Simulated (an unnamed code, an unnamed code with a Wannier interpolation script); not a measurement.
**CaMg2Bi2 (P-3m1): what limits a Wannier interpolation of GW**

Wanted: errors and cost of interpolated bands of CaMg2Bi2 (P-3m1) under coarser or faulty settings.

Calculated with the unnamed code; maximally localised Wannier functions, LDA, plane waves, PAW.

## (1) Set-up

The structure is trigonal, space group P-3m1 (No. 164). The conventional cell has a = 4.730 Å, b = 4.730 Å, c = 7.680 Å, α = 90.00°, β = 90.00°, γ = 120.00°. Ca has 6 Bi at 3.30 Å nearest. Mg has 4 Bi at 2.90 to 2.98 Å nearest. Bi has 4 Mg at 2.90 to 2.98 Å and 3 Ca at 3.30 Å nearest. Farther neighbours are not listed.

Coordinates:

```cif
data_structure
_symmetry_space_group_name_H-M 'P-3m1'
_symmetry_Int_Tables_number 164
_cell_length_a 4.7300
_cell_length_b 4.7300
_cell_length_c 7.6800
_cell_angle_alpha 90.000
_cell_angle_beta 90.000
_cell_angle_gamma 120.000
_cell_volume 148.80
loop_
_atom_site_label
_atom_site_type_symbol
_atom_site_symmetry_multiplicity
_atom_site_Wyckoff_symbol
_atom_site_fract_x
_atom_site_fract_y
_atom_site_fract_z
_atom_site_occupancy
Ca1 Ca 1 a 0.00000 0.00000 0.00000 1
Mg1 Mg 2 d 0.33333 0.66667 0.62990 1
Bi1 Bi 2 d 0.33333 0.66667 0.24220 1
```

The cell and positions come from the Crystallography Open Database and are kept as given unless a step says otherwise. Spin-orbit coupling is left out unless a step names it. The default PAW set here is soft_2. Its files were made with PBE.

## (2) Wannier model on 12×12×4

Localised functions give a small Hamiltonian that interpolates between mesh points at no cost.

Contents of input.yaml:

```yaml
crystal:
  lattice:
    - [4.73, 0.0, 0.0]
    - [-2.365, 4.0963001599, 0.0]
    - [0.0, 0.0, 7.68]
  atoms:
    - { symbol: Ca, position: [0.0, 0.0, 0.0] }
    - { symbol: Mg, position: [0.3333333333, 0.6666666667, 0.6299] }
    - { symbol: Mg, position: [0.6666666667, 0.3333333333, 0.3701] }
    - { symbol: Bi, position: [0.3333333333, 0.6666666667, 0.2422] }
    - { symbol: Bi, position: [0.6666666667, 0.3333333333, 0.7578] }
kpoints:
  mp_grid: { grid: [6, 6, 2] }
hamiltonian:
  xc: lda
scf:
  occupations: { method: fixed }
  n_extra_bands: 79
output:
  wannier:
    kmesh: [12, 12, 4]
    projections: [{ species: Bi, l: p, shell: 6 }, { species: Mg, l: s, shell: 3 }]
    minimise: true
    write_hr: true
    seedname: w
    conv_tol: 1.0e-07
    max_iter: 4000
    disentanglement:
      window: [2.97, 14.28]
      frozen_window: [2.97, 8.41]
      conv_tol: 1.0e-08
```

Run with:

```console
$ dft run input.yaml --threads 4 --pin off --max-ram 18432MiB --backend cpu --events-out ev --progress --plain --runs-dir out
```

Numbers of over 12 decimals in the logs are rounded to 6 here.

What it wrote:

```text
scf.n_extra_bands = 79 over 30 filled bands (N_el = 60.0): the run solves 109 bands
Engine: dft, aarch64-unknown-linux-gnu
Pseudopotentials: kind: paw
Pseudopotential: Ca, paw, valence charge 10, recommended cutoff 420 eV (normal), Ca.paw
Pseudopotential: Mg, paw, valence charge 10, recommended cutoff 420 eV (normal), Mg.paw
Pseudopotential: Bi, paw, valence charge 15, recommended cutoff 420 eV (normal), Bi.paw
Functional definition: SPW92
  exchange = slater_x
  correlation = pw_c
Crystal: 5 atoms, lattice volume = 148.804 Å³
Basis set: ecut = 420 eV, 2875 PW (Γ)
Bands: 109, of which v1, the nominal top of the filled ones, is band 30 counted from 1 (29 counted from 0)
Symmetry: 12 space group operations
Space group: P-3m1 (ITA 164), of the structure as read, at distance tolerance 5.3e-5 Å
k-points: 14 of 72
Non-local potential: Ca, projectors of the file, l = 0: 3, l = 1: 2, l = 2: 2
Non-local potential: Mg, projectors of the file, l = 0: 3, l = 1: 2, l = 2: 1
Non-local potential: Bi, projectors of the file, l = 0: 2, l = 1: 2, l = 2: 2, l = 3: 2
PAW form: soft (Blöchl's): semilocal exchange-correlation on the pseudo side does not see the compensation charge
PAW frozen core: Ca, regenerated for the run's functional, and the local potential with it (the file was generated under x = pbe(κ = 0.804, μ = 0.219515), c = pbe(β = 0.066725))
PAW frozen core: Mg, regenerated for the run's functional, and the local potential with it (the file was generated under x = pbe(κ = 0.804, μ = 0.219515), c = pbe(β = 0.066725))
PAW frozen core: Bi, regenerated for the run's functional, and the local potential with it (the file was generated under x = pbe(κ = 0.804, μ = 0.219515), c = pbe(β = 0.066725))
PAW one-centre angular grid: Ca, 110 points (default); XC on 64 Gauss nodes
PAW one-centre angular grid: Mg, 110 points (default); XC on 64 Gauss nodes
PAW one-centre angular grid: Bi, 590 points (default); XC on 64 Gauss nodes
Initial density: superposition of atomic densities (neutral atoms: chi_scale 0, normalization atom), corrected by the library's trained network
Initial wavefunctions: pseudopotential atomic-orbital guess
Functional: x = slater, c = lda
SCF iter   1: F=—  HF=-29750.585858 eV  |F-HF|=—  |Δ(HF+E_count)|=         —  Δρ=4.72e-3  dr2=1.76e-2  ethr=1.77e-3  ⟨swp⟩=5.4  Hψ=5357  notcnv=0  defer=1033
preconditioner: auto → Resta (q_TF=auto, 2.345 Å⁻¹)  ε∞=1.3  [insulator: Δε(μ)=0.462 eV  Ē_g=21.662 eV  n_scr=34 (ndim 8)  ℏωp=12.2 eV  f_vac=0.023  ε∞_Penn≈1.3]
SCF iter   2: F=—  HF=-29750.575913 eV  |F-HF|=—  |Δ(HF+E_count)|=   9.94e-3  Δρ=1.87e-3  dr2=3.40e-3  ethr=2.93e-5  ⟨swp⟩=2.0  Hψ=2213  notcnv=0  defer=1077
SCF iter   3: F=—  HF=-29750.575529 eV  |F-HF|=—  |Δ(HF+E_count)|=   3.84e-4  Δρ=4.61e-4  dr2=1.22e-3  ethr=5.67e-6  ⟨swp⟩=2.0  Hψ=975  notcnv=0  defer=1077
SCF iter   4: F=—  HF=-29750.575378 eV  |F-HF|=—  |Δ(HF+E_count)|=   1.50e-4  Δρ=2.64e-4  dr2=3.62e-4  ethr=2.04e-6  ⟨swp⟩=3.0  Hψ=845  notcnv=0  defer=1077
SCF iter   5: F=—  HF=-29750.575336 eV  |F-HF|=—  |Δ(HF+E_count)|=   4.19e-5  Δρ=1.22e-4  dr2=6.33e-5  ethr=6.03e-7  ⟨swp⟩=2.0  Hψ=578  notcnv=0  defer=1000
SCF iter   6: F=—  HF=-29750.575336 eV  |F-HF|=—  |Δ(HF+E_count)|=   1.79e-7  Δρ=3.18e-5  dr2=5.36e-6  ethr=1.05e-7  ⟨swp⟩=2.0  Hψ=576  notcnv=0  defer=1000
SCF iter   7: F=-29750.575336 eV  HF=-29750.575336 eV  |F-HF|=1.73e-9  |Δ(HF+E_count)|=   7.65e-7  Δρ=3.60e-6  dr2=1.45e-8  ethr=1.67e-10  ⟨swp⟩=15.1  Hψ=14093  notcnv=0
SCF 1 converged in 7 iterations: F = -29750.575336 eV  dr2 = 1.45e-8
[...]
NSCF: frozen V_eff on 72 k-points
the Wannier pass solved 72 of the 576 points of its mesh, and has the states at the others by symmetry: states obtained by the crystal's operations at points that were solved too leave a residual of 7.06e-13 eV (read by the count's bands and the next), within 1.11e-5 eV
SCF converged after 7 iterations
Free energy (F): -29750.575336 eV
Harris-Foulkes:  -29750.575336 eV  (|F-HF|=1.73e-9)
Internal energy: -29750.575336 eV  (E = F + TS)
E sigma→0 (E₀):  -29750.575336 eV
Fermi energy:    7.442883 eV
--- Per-component energies (eV) ---
  E_band       = -1098.270581
  E_kinetic    = 1040.019650
  E_local      = -7405.354978  (includes V_loc(G=0)·N_el)
  E_nonlocal   = 1381.567868
  E_hartree    = 2561.128105
  E_xc         = -492.943875
  E_vxc        = -533.468539  (∫ρ·V_xc dr)
  E_paw        = -22066.256895  (= ΣΔE_a)
  E_vpaw       = -703.286569  (= ΣTr[D̂ρ^β])
  E_aug_tail   = -0.001067  (compensation charges beyond the density's cutoff)
  E_ewald      = -4769.308498
  E_core_change = 0.574355  (= ΣΔE_core)
  E_smearing   = -0.000000  (= −TS)
  E_closure    = 0.000000  (closes the sum)
  Σ components = -29750.575336   (vs F -29750.575336, Δ=0.00e0)
--- Band table (eV; the first three rows and the last of 14) ---
  k-point 0: bands = [... 26 lower, 6.2359, 7.3392, 7.3392, 7.4429, 7.9110, 8.3174, 9.4996, 9.7151, ... 75 higher]
  k-point 1: bands = [... 26 lower, 6.5403, 6.5403, 6.8402, 6.8402, 8.4205, 9.0724, 9.5872, 9.5872, ... 75 higher]
  k-point 2: bands = [... 26 lower, 5.7152, 6.0710, 6.9714, 7.0755, 8.9229, 8.9813, 9.7508, 10.0269, ... 75 higher]
  k-point 13: bands = [... 26 lower, 4.5516, 4.6347, 6.1718, 6.1718, 9.0799, 9.0799, 10.1490, 10.4932, ... 75 higher]
Wannier search: line search 1 of at most 4000: gauge-dependent spread (as the search counts it) 2.6109023 Å², largest recent change 1.3e1 Å² and fall left 7.6e-2 Å² against conv_tol 1.0e-7 Å², 0 stops escaped
```

It took 52 s on 4 threads of Arm Neoverse V2, shared host; peak memory 3.6 GiB; 3.1 min of CPU time.

Numbers from this step:

```
gauge-invariant spread     : 40.45 Å²
diagonal spread            : 0.2743 Å²
off-diagonal spread        : 1.520 Å²
total spread               : 42.24 Å²
least projectability       : 2.81e-6
localisation steps         : 26
disentanglement steps      : 1184
r.m.s. interpolation error : 0.002817 eV
r.m.s. error near the gap  : 0.003603 eV
```

Near the gap the model misses directly solved bands by 3.6 meV r.m.s. and by 30 meV at most in the window tested. This tests the starting bands, not the corrections carried with them.

## (3) Wannier model on 6×6×2

input.yaml: that of step 2 with these lines changed.

```diff
@@ -20,3 +20,3 @@
   wannier:
-    kmesh: [12, 12, 4]
+    kmesh: [6, 6, 2]
     projections: [{ species: Bi, l: p, shell: 6 }, { species: Mg, l: s, shell: 3 }]
```

What it wrote:

```text
[...]
Crystal: 5 atoms, lattice volume = 148.804 Å³
Basis set: ecut = 420 eV, 2875 PW (Γ)
Bands: 109, of which v1, the nominal top of the filled ones, is band 30 counted from 1 (29 counted from 0)
Symmetry: 12 space group operations
[...]
k-points: 14 of 72
[...]
SCF iter   1: F=—  HF=-29750.585858 eV  |F-HF|=—  |Δ(HF+E_count)|=         —  Δρ=4.72e-3  dr2=1.76e-2  ethr=1.77e-3  ⟨swp⟩=5.4  Hψ=5357  notcnv=0  defer=1033
[...]
SCF iter   7: F=-29750.575336 eV  HF=-29750.575336 eV  |F-HF|=1.73e-9  |Δ(HF+E_count)|=   7.65e-7  Δρ=3.60e-6  dr2=1.45e-8  ethr=1.67e-10  ⟨swp⟩=15.1  Hψ=14093  notcnv=0
SCF 1 converged in 7 iterations: F = -29750.575336 eV  dr2 = 1.45e-8
[...]
NSCF: frozen V_eff on 17 k-points
[...]
SCF converged after 7 iterations
Free energy (F): -29750.575336 eV
[...]
Internal energy: -29750.575336 eV  (E = F + TS)
E sigma→0 (E₀):  -29750.575336 eV
Fermi energy:    7.442883 eV
[...]
--- Band table (eV; the first three rows and the last of 14) ---
  k-point 0: bands = [... 26 lower, 6.2359, 7.3392, 7.3392, 7.4429, 7.9110, 8.3174, 9.4996, 9.7151, ... 75 higher]
  k-point 1: bands = [... 26 lower, 6.5403, 6.5403, 6.8402, 6.8402, 8.4205, 9.0724, 9.5872, 9.5872, ... 75 higher]
  k-point 2: bands = [... 26 lower, 5.7152, 6.0710, 6.9714, 7.0755, 8.9229, 8.9813, 9.7508, 10.0269, ... 75 higher]
  k-point 13: bands = [... 26 lower, 4.5516, 4.6347, 6.1718, 6.1718, 9.0799, 9.0799, 10.1490, 10.4932, ... 75 higher]
[...]
WARN: <dir> by an estimate from the overlaps, the levels of the selected subspace lie 0.025 eV from the frozen bands on average, midway between mesh points. Up to 0.02 eV counts as a good interpolation. More projections, another frozen window or a finer output.wannier.kmesh can bring them closer
WARN: <dir> 96 periodic images of 96 elements of H(R) lie 4.88e-4 to 1.95e-3 Å beyond their element's nearest image, near the 9.77e-4 Å window within which an element is shared among its images; whether they share it moves the interpolated H(k) by 3.5e-2 eV (Frobenius norm, root mean square over the Brillouin zone); at the model's own mesh points H(k) does not change
```

Elapsed: 12 s, on 4 threads; peak memory 0.74 GiB.

Numbers from this step:

```
gauge-invariant spread     : 35.19 Å²
diagonal spread            : 0.2754 Å²
off-diagonal spread        : 3.570 Å²
total spread               : 39.03 Å²
least projectability       : 0.2461
localisation steps         : 37
disentanglement steps      : 416
r.m.s. interpolation error : 0.03750 eV
r.m.s. error near the gap  : 0.04219 eV
```

Near the gap the model misses directly solved bands by 42.2 meV r.m.s. and by 440 meV at most in the window tested. This tests the starting bands, not the corrections carried with them.

Frozen up to 0.97 eV; above it the model need not follow the bands. Electronic bands along the path, in eV, zero at the valence-band top; v1 is the highest filled band, c1 the lowest empty one:

```
    point     v4     v3     v2     v1    c1    c2
        Γ  -1.21  -0.10  -0.10   0.00  0.47  0.87
  halfway  -2.43  -1.51  -0.76  -0.74  1.69  2.38
        M  -2.62  -1.90  -1.79  -1.17  0.66  3.30
  halfway  -2.59  -2.49  -1.89  -1.60  2.53  3.60
        K  -3.42  -2.12  -2.12  -1.99  3.81  3.81
  halfway  -2.81  -1.85  -1.19  -0.79  2.56  2.79
        Γ  -1.21  -0.10  -0.10   0.00  0.47  0.87
  halfway  -1.11  -1.11  -0.30  -0.30  0.93  2.19
        A  -0.90  -0.90  -0.60  -0.60  0.98  3.09
  halfway  -1.67  -1.56  -1.39  -0.95  2.64  2.83
        L  -1.85  -1.78  -1.18  -1.13  1.45  2.14
  halfway  -2.39  -2.23  -1.44  -1.12  1.84  2.26
        H  -2.89  -2.81  -1.27  -1.27  2.15  2.15
  halfway  -1.77  -1.53  -1.51  -1.45  2.56  2.71
        A  -0.90  -0.90  -0.60  -0.60  0.98  3.09
jump to L  -1.85  -1.78  -1.18  -1.13  1.45  2.14
  halfway  -2.54  -1.79  -1.28  -1.17  1.43  2.46
        M  -2.62  -1.90  -1.79  -1.17  0.66  3.30
jump to H  -2.89  -2.81  -1.27  -1.27  2.15  2.15
  halfway  -3.28  -2.27  -1.74  -1.74  3.04  3.04
        K  -3.42  -2.12  -2.12  -1.99  3.81  3.81
```

The same for Kohn-Sham, solved directly:

```
point     v4     v3     v2     v1    c1    c2
    Γ  -1.21  -0.10  -0.10   0.00  0.47  0.87
    M  -2.62  -1.90  -1.79  -1.17  0.66  2.13
    K  -3.42  -2.12  -2.12  -1.99  1.54  2.67
    Γ  -1.21  -0.10  -0.10   0.00  0.47  0.87
    A  -0.90  -0.90  -0.60  -0.60  0.98  1.63
    L  -1.85  -1.78  -1.18  -1.13  1.14  1.23
    H  -2.89  -2.81  -1.27  -1.27  1.64  1.64
    A  -0.90  -0.90  -0.60  -0.60  0.98  1.63
    L  -1.85  -1.78  -1.18  -1.13  1.14  1.23
    M  -2.62  -1.90  -1.79  -1.17  0.66  2.13
    H  -2.89  -2.81  -1.27  -1.27  1.64  1.64
    K  -3.42  -2.12  -2.12  -1.99  1.54  2.67
```

The first set of electronic bands as a text plot (rows in eV):

```
    3.6 |          +++++                                        +
    3.3 |       +++    ++           +                 +     +  +
    3.0 |     ++   +     +        ++ ++             ++ ++  +
    2.6 |    +            +      +   +++           +      +   +
    2.3 |                  +           +++++++++++++  +      +
    1.9 |  ++              +    +   +   +    ++ ++       +
    1.6 | ++      +         +            ++++          + +
    1.3 | +  +              ++     +                      +
    0.9 |+    +  +           ++++++                     +  +
    0.6 |      ++             +                             +
    0.3 |
   -0.1 |**                 *****
   -0.4 |****              *** * **
   -0.8 |    *            **      ****                ***
   -1.1 |**  *****       ** ****** ************ *** **** ****
   -1.4 |*******  *     ** ***       ****  ************   ** *
   -1.8 | *   ******* *** ***         ******       *     **** **
   -2.1 |  **     * ***  * *     *          *     **     *     **
   -2.5 |   *    **** ***         ***        *   **   *** *  **
   -2.8 |    ****  *      *          *        ***    *     **
   -3.1 |           * *****        *  *             *  **    **
   -3.5 |    *************       ** ****            ***     *  **
   -3.8 |    ***   ** **  *            ***   *******      ** ***
   -4.2 |****   ***        ******        *****           ****
         Γ      M    K        Γ   A       L    H       A|L M|H  K
```

## (4) A faulty Wannier input

input.yaml: that of step 3 with these lines changed.

```diff
@@ -21,3 +21,3 @@
     kmesh: [6, 6, 2]
-    projections: [{ species: Bi, l: p, shell: 6 }, { species: Mg, l: s, shell: 3 }]
+    projections: [{ species: Mg, l: s, shell: 3 }]
     minimise: true
```

What it wrote:

```text
scf.n_extra_bands = 79 over 30 filled bands (N_el = 60.0): the run solves 109 bands
Engine: dft, aarch64-unknown-linux-gnu
Pseudopotentials: kind: paw
Pseudopotential: Ca, paw, valence charge 10, recommended cutoff 420 eV (normal), Ca.paw
Pseudopotential: Mg, paw, valence charge 10, recommended cutoff 420 eV (normal), Mg.paw
Pseudopotential: Bi, paw, valence charge 15, recommended cutoff 420 eV (normal), Bi.paw
Functional definition: SPW92
  exchange = slater_x
  correlation = pw_c
Crystal: 5 atoms, lattice volume = 148.804 Å³
Basis set: ecut = 420 eV, 2875 PW (Γ)
Bands: 109, of which v1, the nominal top of the filled ones, is band 30 counted from 1 (29 counted from 0)
Symmetry: 12 space group operations
Space group: P-3m1 (ITA 164), of the structure as read, at distance tolerance 5.3e-5 Å
k-points: 14 of 72
Non-local potential: Ca, projectors of the file, l = 0: 3, l = 1: 2, l = 2: 2
Non-local potential: Mg, projectors of the file, l = 0: 3, l = 1: 2, l = 2: 1
Non-local potential: Bi, projectors of the file, l = 0: 2, l = 1: 2, l = 2: 2, l = 3: 2
PAW form: soft (Blöchl's): semilocal exchange-correlation on the pseudo side does not see the compensation charge
PAW frozen core: Ca, regenerated for the run's functional, and the local potential with it (the file was generated under x = pbe(κ = 0.804, μ = 0.219515), c = pbe(β = 0.066725))
PAW frozen core: Mg, regenerated for the run's functional, and the local potential with it (the file was generated under x = pbe(κ = 0.804, μ = 0.219515), c = pbe(β = 0.066725))
[...]
SCF converged after 7 iterations
Free energy (F): -29750.575336 eV
Harris-Foulkes:  -29750.575336 eV  (|F-HF|=1.73e-9)
Internal energy: -29750.575336 eV  (E = F + TS)
E sigma→0 (E₀):  -29750.575336 eV
Fermi energy:    7.442883 eV
--- Per-component energies (eV) ---
  E_band       = -1098.270581
  E_kinetic    = 1040.019650
  E_local      = -7405.354978  (includes V_loc(G=0)·N_el)
  E_nonlocal   = 1381.567868
  E_hartree    = 2561.128105
  E_xc         = -492.943875
  E_vxc        = -533.468539  (∫ρ·V_xc dr)
  E_paw        = -22066.256895  (= ΣΔE_a)
  E_vpaw       = -703.286569  (= ΣTr[D̂ρ^β])
  E_aug_tail   = -0.001067  (compensation charges beyond the density's cutoff)
  E_ewald      = -4769.308498
  E_core_change = 0.574355  (= ΣΔE_core)
  E_smearing   = -0.000000  (= −TS)
  E_closure    = 0.000000  (closes the sum)
  Σ components = -29750.575336   (vs F -29750.575336, Δ=0.00e0)
--- Band table (eV; the first three rows and the last of 14) ---
  k-point 0: bands = [... 26 lower, 6.2359, 7.3392, 7.3392, 7.4429, 7.9110, 8.3174, 9.4996, 9.7151, ... 75 higher]
  k-point 1: bands = [... 26 lower, 6.5403, 6.5403, 6.8402, 6.8402, 8.4205, 9.0724, 9.5872, 9.5872, ... 75 higher]
  k-point 2: bands = [... 26 lower, 5.7152, 6.0710, 6.9714, 7.0755, 8.9229, 8.9813, 9.7508, 10.0269, ... 75 higher]
  k-point 13: bands = [... 26 lower, 4.5516, 4.6347, 6.1718, 6.1718, 9.0799, 9.0799, 10.1490, 10.4932, ... 75 higher]
WARN: one of the run's output files is refused, and neither it nor the files that depend on it are written in full: <dir> frozen window holds 8 > num_wann = 2 bands at ik = 0 (ik counts from 0, the k-points of the .win, .mmn and .eig files from 1)
Error: <dir> frozen window holds 8 > num_wann = 2 bands at ik = 0 (ik counts from 0, the k-points of the .win, .mmn and .eig files from 1)
```

Run time: 12 s. Hardware: 4 threads; peak memory 0.74 GiB.

The run ended with an error after its SCF cycle had converged; no result of it is taken.

The program's message: “Error: <dir> frozen window holds 8 > num_wann = 2 bands at ik = 0 (ik counts from 0, the k-points of the .win, .mmn and .eig files from 1)”

The fault put into this input: trial orbitals that do not span the target bands.

(Part 1 of 2 ends here.)

[Paths, hosts, dates, memory and timing lines, banners, echoed tables and standing remarks are left out of the program output.]

[Logs are printed without paths, hosts, clocks, repeated set-up lines and the standing remarks that a program may print on its own settings, such as how far it seeks lower states.]

[Runs of the session that timed out or met a known fault of the program may be left out.]

[Hosts, paths, dates, database ids (printed as entryN), source tags and the programs' standing remarks are cut or masked in the printed files.]
